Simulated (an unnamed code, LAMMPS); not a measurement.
# Glassy 87SiO2-4Na2O-4ZnO-4SrO (mol %) (67 atoms): cheaper and dearer calculations compared

One fixed geometry of glassy 87SiO2-4Na2O-4ZnO-4SrO (mol %) (67 atoms) is solved on a ladder of settings. A setting counts as converged where the r.m.s. difference of forces stays under 1 % of the r.m.s. force.

Method: Kohn-Sham DFT, PBE, PAW (set soft_2), plane waves, in the unnamed code.

### Step 1. Set-up

The cell holds 67 atoms: 20 Si, 2 Na, 1 Zn, 1 Sr and 43 O. Its edges and angles: a = 9.749 Å, b = 9.749 Å, c = 9.749 Å, α = 90.0°, β = 90.0°, γ = 90.0°. 67 atoms (20 Si, 2 Na, 1 Zn, 1 Sr, 43 O) placed at random at 2.44 g/cm³, melted at 4000 K for 10 ps at fixed volume with the Morse and Coulomb pair potential with partial charges (Pedone, Malavasi, Menziani, Cormack and Segre, J. Phys. Chem. B 110, 11780 (2006)). Quenched from 4000 K to 300 K at 50 K/ps and fixed volume, held 10 ps at zero pressure.

What the set-up can't give: The quench rate of 50 K/ps is orders of magnitude faster than experiment, which tends to freeze in extra defects. The starting topology of bonds comes from the classical model, and needn't be the one that DFT or experiment would give. Only the Γ point is sampled in the main run, in a cell whose shortest periodic width is 10 Å.

### Step 2. The classical run that made the cell

A classical potential makes the cell.

This step: classical MD, Morse and Coulomb pair potential with partial charges (Pedone, Malavasi, Menziani, Cormack and Segre, J. Phys. Chem. B 110, 11780 (2006)) (LAMMPS 22 Jul 2025 - Update 4).

in.lmp reads:

```
# melt-quench of Si20Na2Zn1Sr1O43
units metal
atom_style charge
boundary p p p
region box block 0 9.9595 0 9.9595 0 9.9595
create_box 5 box
mass 1 28.0850   # Si
mass 2 22.9898   # Na
mass 3 65.3800   # Zn
mass 4 87.6200   # Sr
mass 5 15.9990   # O
create_atoms 1 random 20 394252 NULL overlap 1.5 maxtry 2000
create_atoms 2 random 2 394259 NULL overlap 1.5 maxtry 2000
create_atoms 3 random 1 394266 NULL overlap 1.5 maxtry 2000
create_atoms 4 random 1 394273 NULL overlap 1.5 maxtry 2000
create_atoms 5 random 43 394280 NULL overlap 1.5 maxtry 2000
pair_style hybrid/overlay pedone 5.5 coul/long 8.0
pair_coeff * * coul/long
pair_coeff 1 5 pedone 0.340554 2.006700 2.100000 1   # Si-O
pair_coeff 2 5 pedone 0.023363 1.763867 3.006315 5   # Na-O
pair_coeff 3 5 pedone 0.001221 3.150679 2.851850 1   # Zn-O
pair_coeff 4 5 pedone 0.019623 1.886000 3.328330 3   # Sr-O
pair_coeff 5 5 pedone 0.042395 1.379316 3.618701 22   # O-O
set type 1 charge 2.4
set type 2 charge 0.6
set type 3 charge 1.2
set type 4 charge 1.2
set type 5 charge -1.2
kspace_style pppm 1.0e-4
neigh_modify delay 0 every 1 check yes
thermo_style custom step time temp pe press density
thermo_modify norm yes
timestep 0.002
thermo 100
# [... 15 lines left out ...]
fix md all nvt temp 4000 300 0.2
run 37000 post no
unfix md
thermo 1666
fix md all npt temp 300 300 0.2 iso 0 0 2
run 5000 post no
unfix md
write_dump all custom glass.dump id type xs ys zs modify sort id
```

On the command line:

```console
> lmp -in in.lmp -log none -nocite
```

Numbers of over 12 decimals in the logs are rounded to 6 here.

What it wrote:

```text
LAMMPS (22 Jul 2025 - Update 4)
Created orthogonal box = (0 0 0) to (9.9595 9.9595 9.9595)
Created 20 atoms
Created 2 atoms
Created 1 atoms
Created 1 atoms
Created 43 atoms
PPPM initialization ...
  G vector (1/distance) = 0.390582
  grid = 12 12 12
  estimated relative force accuracy = 4.035746e-05
   Step          Time           Temp          PotEng         Press         Density
         0   0              0             -3.2017173      482826.69      2.4349828
        77   0.154          0             -16.281081     -14395.172      2.4349828
Minimization stats:
  Stopping criterion = energy tolerance
  Energy initial, next-to-last, final =
     -3.20171728731004  -16.2795734221075  -16.2810811024727
  Force two-norm initial, final = 243.81523 2.2226535
  Iterations, force evaluations = 77 97
   Step          Time           Temp          PotEng         Press         Density
         0   0              4000          -16.281081      22500.469      2.4349828
       500   1              1766.5488     -16.140787     -3221.4521      2.4349828
      1000   2              1947.0533     -16.215733     -10979.146      2.4349828
   Step          Time           Temp          PotEng         Press         Density
      1000   2              1947.0533     -16.215733     -10979.146      2.4349828
      1666   3.332          4853.8099     -15.861307      20512.263      2.4349828
      2499   4.998          3657.6473     -15.856148      41722.714      2.4349828
      3332   6.664          4307.1491     -15.888324     -23622.121      2.4349828
      4165   8.33           3855.6927     -15.763745     -14393.228      2.4349828
      4998   9.996          3746.8361     -15.826623      5084.0652      2.4349828
      5831   11.662         4103.4999     -15.892321      3018.2594      2.4349828
[... 1 line left out ...]
   Step          Time           Temp          PotEng         Press         Density
[... 12 lines left out ...]
   Step          Time           Temp          PotEng         Press         Density
[... 1 line left out ...]
     43316   86.632         278.84699     -16.499035     -9386.53        2.5346057
     44982   89.964         301.68003     -16.494437     -4844.281       2.6081967
     46648   93.296         303.90185     -16.500219      12662.939      2.6016069
     48000   96             338.31763     -16.496289     -6310.7924      2.5965358
```

### Step 3. Plane-wave single point

This run is the reference for what follows, at a cutoff of 420 eV.

input.yaml reads:

```yaml
crystal:
  lattice:
    - [9.74851, 0.0, 0.0]
    - [0.0, 9.74851, 0.0]
    - [0.0, 0.0, 9.74851]
  atoms:
    - { symbol: Si, position: [0.1896, 0.55119, 0.28835] }
    - { symbol: Si, position: [0.93834, 0.74019, 0.39657] }
    - { symbol: Si, position: [0.94388, 0.06737, 0.45659] }
    - { symbol: Si, position: [0.64746, 0.73082, 0.24223] }
    - { symbol: Si, position: [0.14738, 0.23042, 0.28703] }
    - { symbol: Si, position: [0.28646, 0.78529, 0.10073] }
    - { symbol: Si, position: [0.34961, 0.94641, 0.63209] }
    - { symbol: Si, position: [0.51931, 0.812, 0.87695] }
    - { symbol: Si, position: [0.0408, 0.99705, 0.74709] }
    - { symbol: Si, position: [0.65124, 0.44054, 0.11055] }
    - { symbol: Si, position: [0.74762, 0.93528, 0.0516] }
    - { symbol: Si, position: [0.89646, 0.47272, 0.90411] }
    - { symbol: Si, position: [0.41532, 0.67348, 0.46341] }
    - { symbol: Si, position: [0.73119, 0.29302, 0.39381] }
    - { symbol: Si, position: [0.41367, 0.22311, 0.46462] }
    - { symbol: Si, position: [0.22976, 0.41415, 0.65419] }
    - { symbol: Si, position: [0.92772, 0.49326, 0.57626] }
    - { symbol: Si, position: [0.00188, 0.78004, 0.95997] }
    - { symbol: Si, position: [0.4941, 0.53154, 0.72601] }
    - { symbol: Si, position: [0.11245, 0.24715, 0.91788] }
    - { symbol: Na, position: [0.32768, 0.449, 0.00957] }
    - { symbol: Na, position: [0.65358, 0.20212, 0.82609] }
    - { symbol: Zn, position: [0.87536, 0.23342, 0.09841] }
    - { symbol: Sr, position: [0.4554, 0.10398, 0.12774] }
    - { symbol: O, position: [0.76234, 0.42745, 0.98653] }
    - { symbol: O, position: [0.03149, 0.10573, 0.87153] }
    - { symbol: O, position: [0.99752, 0.34877, 0.96046] }
    - { symbol: O, position: [0.31017, 0.52706, 0.73884] }
    - { symbol: O, position: [0.89393, 0.4694, 0.74365] }
    - { symbol: O, position: [0.96014, 0.61881, 0.95322] }
    - { symbol: O, position: [0.29832, 0.57865, 0.40927] }
    - { symbol: O, position: [0.52078, 0.35616, 0.08193] }
    - { symbol: O, position: [0.93872, 0.03999, 0.62596] }
    - { symbol: O, position: [0.17067, 0.30855, 0.77282] }
    - { symbol: O, position: [0.41396, 0.07717, 0.55388] }
    - { symbol: O, position: [0.73449, 0.35086, 0.23275] }
    - { symbol: O, position: [0.44461, 0.90881, 0.77167] }
    - { symbol: O, position: [0.31936, 0.21071, 0.32694] }
    - { symbol: O, position: [0.14431, 0.40348, 0.27328] }
    - { symbol: O, position: [0.08634, 0.45392, 0.57177] }
    - { symbol: O, position: [0.27073, 0.61927, 0.15595] }
    - { symbol: O, position: [0.74129, 0.09814, 0.04168] }
    - { symbol: O, position: [0.08045, 0.1544, 0.42642] }
    - { symbol: O, position: [0.19563, 0.9822, 0.68171] }
    - { symbol: O, position: [0.32336, 0.32732, 0.55707] }
    - { symbol: O, position: [0.92161, 0.66007, 0.54382] }
    - { symbol: O, position: [0.81755, 0.15465, 0.40333] }
    - { symbol: O, position: [0.23592, 0.22547, 0.01264] }
    - { symbol: O, position: [0.56729, 0.26277, 0.42319] }
    - { symbol: O, position: [0.5076, 0.57658, 0.56789] }
    - { symbol: O, position: [0.66322, 0.8694, 0.9144] }
    - { symbol: O, position: [0.53708, 0.66366, 0.81251] }
    - { symbol: O, position: [0.79885, 0.72, 0.3141] }
    - { symbol: O, position: [0.81942, 0.39835, 0.48232] }
    - { symbol: O, position: [0.29221, 0.8887, 0.22453] }
    - { symbol: O, position: [0.54253, 0.38846, 0.74906] }
    - { symbol: O, position: [0.63265, 0.59717, 0.1417] }
    - { symbol: O, position: [0.36201, 0.80909, 0.54254] }
    - { symbol: O, position: [0.41562, 0.80954, 0.00898] }
    - { symbol: O, position: [0.99456, 0.8427, 0.80885] }
    - { symbol: O, position: [0.65742, 0.88649, 0.17692] }
    - { symbol: O, position: [0.52666, 0.72686, 0.34174] }
    - { symbol: O, position: [0.06146, 0.65753, 0.31947] }
    - { symbol: O, position: [0.95741, 0.90176, 0.40971] }
    - { symbol: O, position: [0.8961, 0.86507, 0.05071] }
    - { symbol: O, position: [0.15416, 0.80051, 0.00962] }
    - { symbol: O, position: [0.03552, 0.17312, 0.18498] }
kpoints:
  mp_grid: { grid: [1, 1, 1] }
hamiltonian:
  xc: pbe
scf:
  occupations: { method: fermi_dirac, width: 0.025 }
output:
  forces: true
  stress: true
  populations: true
  dos:
    method: { smearing: { sigma: 0.08 } }
    de: 0.1
    projected: { site_lists: { Na: [Na], O: [O], Si: [Si], Sr: [Sr], Zn: [Zn] } }
  eigenvalues: true
  write_density: true
  write_potential: true
  volumetric_format: npy
```

On the command line:

```console
> dft run input.yaml --threads 4 --pin off --max-ram 8192MiB --backend cpu --events-out ev --progress --plain --runs-dir out
```

What it wrote:

```text
Engine: dft, aarch64-unknown-linux-gnu
Pseudopotentials: kind: paw
Pseudopotential: Si, paw, valence charge 4, recommended cutoff 420 eV (normal), Si.paw
Pseudopotential: Na, paw, valence charge 9, recommended cutoff 420 eV (normal), Na.paw
Pseudopotential: Zn, paw, valence charge 12, recommended cutoff 420 eV (normal), Zn.paw
Pseudopotential: Sr, paw, valence charge 10, recommended cutoff 420 eV (normal), Sr.paw
Pseudopotential: O, paw, valence charge 6, recommended cutoff 420 eV (normal), O.paw
[... 5 lines on functional and potentials left out ...]
Crystal: 67 atoms, lattice volume = 926.435 Å³
Basis set: ecut = 420 eV, 18037 PW (Γ), exchange–correlation on 144×144×144 points (8 copies of the dense FFT grid, shifted against one another)
Bands: 256, of which v1, the nominal top of the filled ones, is band 189 counted from 1 (188 counted from 0)
Symmetry: 1 space group operations
Space group: P1 (ITA 1), of the structure as read, at distance tolerance 9.7e-5 Å
k-points: 1
[... 11 lines on functional and potentials left out ...]
Initial density: superposition of atomic densities (neutral atoms: chi_scale 0, normalization atom), corrected by the library's trained network
Initial wavefunctions: pseudopotential atomic-orbital guess
Functional: x = pbe(κ = 0.804, μ = 0.219515), c = pbe(β = 0.066725)
SCF iter   1: F=—  HF=-47016.933305 eV  |F-HF|=—  |Δ(HF+E_count)|=         —  Δρ=2.12e-3  dr2=4.42e-2  ethr=1.77e-3  ⟨swp⟩=7.0  Hψ=1327  notcnv=0  defer=17
preconditioner: auto → Resta (q_TF=auto, 2.350 Å⁻¹)  ε∞=3.0  [insulator: Δε(μ)=2.725 eV  Ē_g=16.466 eV  σ=0.025 eV  W_gap=1.00  n_scr=202 (ndim 8)  ℏωp=23.5 eV  f_vac=0.178  D(μ)=0.00/eV (n_scr^D=0)  ε∞_Penn≈3.0]
SCF iter   2: F=—  HF=-47016.935817 eV  |F-HF|=—  |Δ(HF+E_count)|=   2.51e-3  Δρ=1.09e-3  dr2=1.01e-2  ethr=1.17e-5  ⟨swp⟩=2.0  Hψ=482  notcnv=0  defer=63
SCF iter   3: F=—  HF=-47016.938316 eV  |F-HF|=—  |Δ(HF+E_count)|=   2.50e-3  Δρ=4.68e-4  dr2=3.01e-3  ethr=2.68e-6  ⟨swp⟩=2.0  Hψ=339  notcnv=0  defer=63
SCF iter   4: F=—  HF=-47016.938428 eV  |F-HF|=—  |Δ(HF+E_count)|=   1.12e-4  Δρ=1.65e-4  dr2=2.95e-4  ethr=7.96e-7  ⟨swp⟩=2.0  Hψ=336  notcnv=0  defer=63
SCF iter   5: F=—  HF=-47016.938446 eV  |F-HF|=—  |Δ(HF+E_count)|=   1.83e-5  Δρ=9.04e-5  dr2=7.14e-5  ethr=7.80e-8  ⟨swp⟩=2.0  Hψ=377  notcnv=0  defer=63
SCF iter   6: F=—  HF=-47016.940140 eV  |F-HF|=—  |Δ(HF+E_count)|=   1.69e-3  Δρ=3.00e-5  dr2=7.14e-6  ethr=1.89e-8  ⟨swp⟩=2.0  Hψ=377  notcnv=0  defer=63
SCF iter   7: F=—  HF=-47016.940142 eV  |F-HF|=—  |Δ(HF+E_count)|=   2.35e-6  Δρ=1.39e-5  dr2=1.69e-6  ethr=1.89e-9  ⟨swp⟩=2.0  Hψ=381  notcnv=0  defer=63
SCF iter   8: F=—  HF=-47016.940143 eV  |F-HF|=—  |Δ(HF+E_count)|=   6.49e-7  Δρ=4.61e-6  dr2=2.33e-7  ethr=4.46e-10  ⟨swp⟩=2.0  Hψ=335  notcnv=0  defer=63
SCF iter   9: F=-47016.940143 eV  HF=-47016.940143 eV  |F-HF|=5.20e-9  |Δ(HF+E_count)|=   1.60e-7  Δρ=2.34e-6  dr2=4.99e-8  ethr=2.65e-11  ⟨swp⟩=20.0  Hψ=2353  notcnv=0
SCF 1 converged in 9 iterations: F = -47016.940143 eV  dr2 = 4.99e-8
  greatest PAW one-centre occupation: 0.999 electrons in one spin orbital (limit 2), on the Na atom at site 20 (counted from 0), in its partial waves of l = 0
WARN: The input density's exchange-correlation potential varies sharply where the density is thin. Do not read a vacuum level from v_tot or v_xc, or from such a field of the output density. On a cell that repeats whose density bears no net charge and no dipole along the vacuum's axis use v_es (v_loc + v_h of the components); [...]
SCF converged after 9 iterations
Free energy (F): -47016.940143 eV
Harris-Foulkes:  -47016.940143 eV  (|F-HF|=5.20e-9)
Internal energy: -47016.940143 eV  (E = F + TS)
E sigma→0 (E₀):  -47016.940143 eV
Fermi energy:    5.537712 eV
--- Per-component energies (eV) ---
  E_band       = -2083.054641
  E_kinetic    = 9206.675474
  E_local      = -29440.224540  (includes V_loc(G=0)·N_el)
  E_nonlocal   = 3605.390819
  E_hartree    = 11028.282920
  E_xc         = -4699.085498
  E_vxc        = -5343.786608  (∫ρ·V_xc dr)
  E_paw        = -22155.576004  (= ΣΔE_a)
  E_vpaw       = -2167.779741  (= ΣTr[D̂ρ^β])
  E_aug_tail   = 0.110281  (compensation charges beyond the density's cutoff)
  E_ewald      = -14562.513596
  E_smearing   = -0.000000  (= −TS)
  E_closure    = -0.000000  (closes the sum)
  Σ components = -47016.940143   (vs F -47016.940143, Δ=0.00e0)
--- Forces (eV/Å), atoms counted from 1 ---
  atom   1  Si     0.37886341     5.96076360    -0.08381812
  atom   2  Si     0.49607519    -0.92484158    -0.04624830
  atom   3  Si     2.32662460    -2.89155977     1.52057030
  atom   4  Si     2.94320697    -0.41664443    -0.08350845
  atom   5  Si    -0.02985903     0.17124057     1.17728164
  atom   6  Si    -1.34029480    -0.18300695     4.29798296
  atom   7  Si     0.25711751    -0.54599520     1.32294581
  atom   8  Si    -2.26541929    -1.37890430     0.06178546
  atom   9  Si     0.86812702    -1.83488665     0.42186853
  atom  10  Si    -0.06733530    -1.28881231     0.26384096
  atom  11  Si     0.74077489    -0.59365572    -2.78223465
  atom  12  Si     1.59348852     1.53446145     0.51979816
  atom  13  Si     3.13111064     1.24604872     0.66919077
  atom  14  Si    -0.74410023     0.88735934    -0.94174115
[...]
atom  66  O     -0.98022287     0.07741481    -1.13289695
  atom  67  O     -0.50570442    -0.29091337    -0.93985882
  max |Σ_I F_I| component: 1.16e-4 eV/Å
--- Stress (GPa, compression-positive) ---
        5.233408      -0.812080      -0.273868
       -0.812082       2.457383       1.641638
       -0.273868       1.641643       6.486611
  P = ⅓ Tr σ = 4.7258 GPa (47.258 kbar)
--- Band table (eV) ---
  k-point 0: bands = ["-47.3836", "-45.8499", "-30.3620", "-19.3600", [... 240 levels ...], "13.1804", "13.1835", "13.2487", "13.2723", "13.3211", "13.4278", "13.4873", "13.5537", "13.5954", "13.6271", "13.6512", "13.7529"]
--- Löwdin populations: 67 sites ---
  site symbol       q [e]
     0     Si      2.2177
     1     Si      2.2036
     2     Si      2.2034
[...]
66      O      6.9354
  spilling = 0.012632 (of n_electrons = 378.000000)
```

Elapsed: 18 s, on 4 threads of Arm Neoverse N1, shared host; peak memory 1.1 GiB; 68 s of CPU time.

The program notes that the exchange-correlation potential is rough where the density is thin.

Numbers from this run:

* free energy: -47016.9401 eV
* free energy per atom: -701.7454 eV/atom
* SCF cycles: 9
* pressure: 4.726 GPa
* r.m.s. force component: 1.45 eV/Å
* longest force: 5.973 eV/Å
* Fermi energy: 5.538 eV
* gap (highest filled to lowest empty level): 2.654 eV
* spilling of the projection: 0.01263

The r.m.s. force component of 1.4 eV/Å and the pressure of 4.7 GPa set the scale for the differences below.

### Step 4. Norm-conserving potentials (1240 eV)

Another set of potentials is tried, to see how much of the result hangs on them. The valence count goes from 378 to 386 electrons, so the frozen core changes too. Besides, the cutoff goes from 420 to 1240 eV.

This step: Kohn-Sham DFT, PBE, norm-conserving pseudopotentials, plane waves (unnamed code).

input.yaml, the sections that differ from step 3:

```yaml
hamiltonian:
  xc: pbe
  pseudopotentials: { kind: nc }
output:
  forces: true
  stress: true
  populations: true
  dos:
    method: { smearing: { sigma: 0.1 } }
    de: 0.1
    projected: { site_lists: { Na: [Na], O: [O], Si: [Si], Sr: [Sr], Zn: [Zn] } }
  eigenvalues: true
# crystal, kpoints, scf: as in step 3
```

What it wrote:

```text
[...]
Crystal: 67 atoms, lattice volume = 926.435 Å³
Basis set: ecut = 1240 eV, 91911 PW (Γ), exchange–correlation on 240×240×240 points (8 copies of the dense FFT grid, shifted against one another)
Bands: 260, of which v1, the nominal top of the filled ones, is band 193 counted from 1 (192 counted from 0)
Symmetry: 1 space group operations
[...]
k-points: 1
[...]
SCF iter   1: F=—  HF=-31487.728004 eV  |F-HF|=—  |Δ(HF+E_count)|=         —  Δρ=1.30e-1  dr2=1.49e2  ethr=3.10e-3  ⟨swp⟩=8.0  Hψ=1352  notcnv=0  defer=30
[...]
SCF iter  11: F=—  HF=-31436.218437 eV  |F-HF|=—  |Δ(HF+E_count)|=   6.08e-7  Δρ=1.58e-5  dr2=1.70e-6  ethr=9.46e-10  ⟨swp⟩=2.0  Hψ=374  notcnv=0  defer=63
SCF iter  12: F=-31436.218436 eV  HF=-31436.218436 eV  |F-HF|=5.00e-9  |Δ(HF+E_count)|=   4.33e-7  Δρ=2.93e-6  dr2=7.34e-8  ethr=2.59e-11  ⟨swp⟩=18.0  Hψ=2204  notcnv=0
SCF 1 converged in 12 iterations: F = -31436.218436 eV  dr2 = 7.34e-8
SCF converged after 12 iterations
Free energy (F): -31436.218436 eV
[...]
Internal energy: -31436.218436 eV  (E = F + TS)
E sigma→0 (E₀):  -31436.218436 eV
Fermi energy:    5.597236 eV
[...]
Σ components = -31436.218436   (vs F -31436.218436, Δ=0.00e0)
--- Forces (eV/Å), atoms counted from 1 ---
  atom   1  Si     0.37294137     5.96240757    -0.08227713
  atom   2  Si     0.51181996    -0.91991217    -0.03351545
  atom   3  Si     2.32168906    -2.91701277     1.52747347
  atom   4  Si     2.95819413    -0.39895811    -0.10448550
[...]
atom  67  O     -0.57178904    -0.30108685    -0.99142837
  max |Σ_I F_I| component: 3.85e-4 eV/Å
--- Stress (GPa, compression-positive) ---
        5.346952      -0.802820      -0.260407
       -0.802820       2.565567       1.657743
       -0.260407       1.657743       6.584972
  P = ⅓ Tr σ = 4.8325 GPa (48.325 kbar)
--- Band table (eV) ---
[...]
--- Löwdin populations: 67 sites ---
  site symbol       q [e]
     0     Si      2.1742
     1     Si      2.1604
     2     Si      2.1604
[...]
66      O      6.9468
  spilling = 0.011649 (of n_electrons = 386.000000)
```

Run time: 88 s. Hardware: 4 threads; peak memory 3.6 GiB; 5.6 min of CPU time.

Forces differ from the reference by 17 meV/Å r.m.s., 1.2 % of their size; the pressure by +0.11 GPa. It took 88 s and 12 cycles; the reference's time can't be set against it, since the two runs asked for unlike analyses.

(Part 1 of 3 ends here.)

[Logs are printed without paths, hosts, clocks, repeated set-up lines and the standing remarks that a program may print on its own settings, such as how far it seeks lower states.]

[Hosts, paths, dates, database ids (printed as entryN), source tags and the programs' standing remarks are cut or masked in the printed files.]
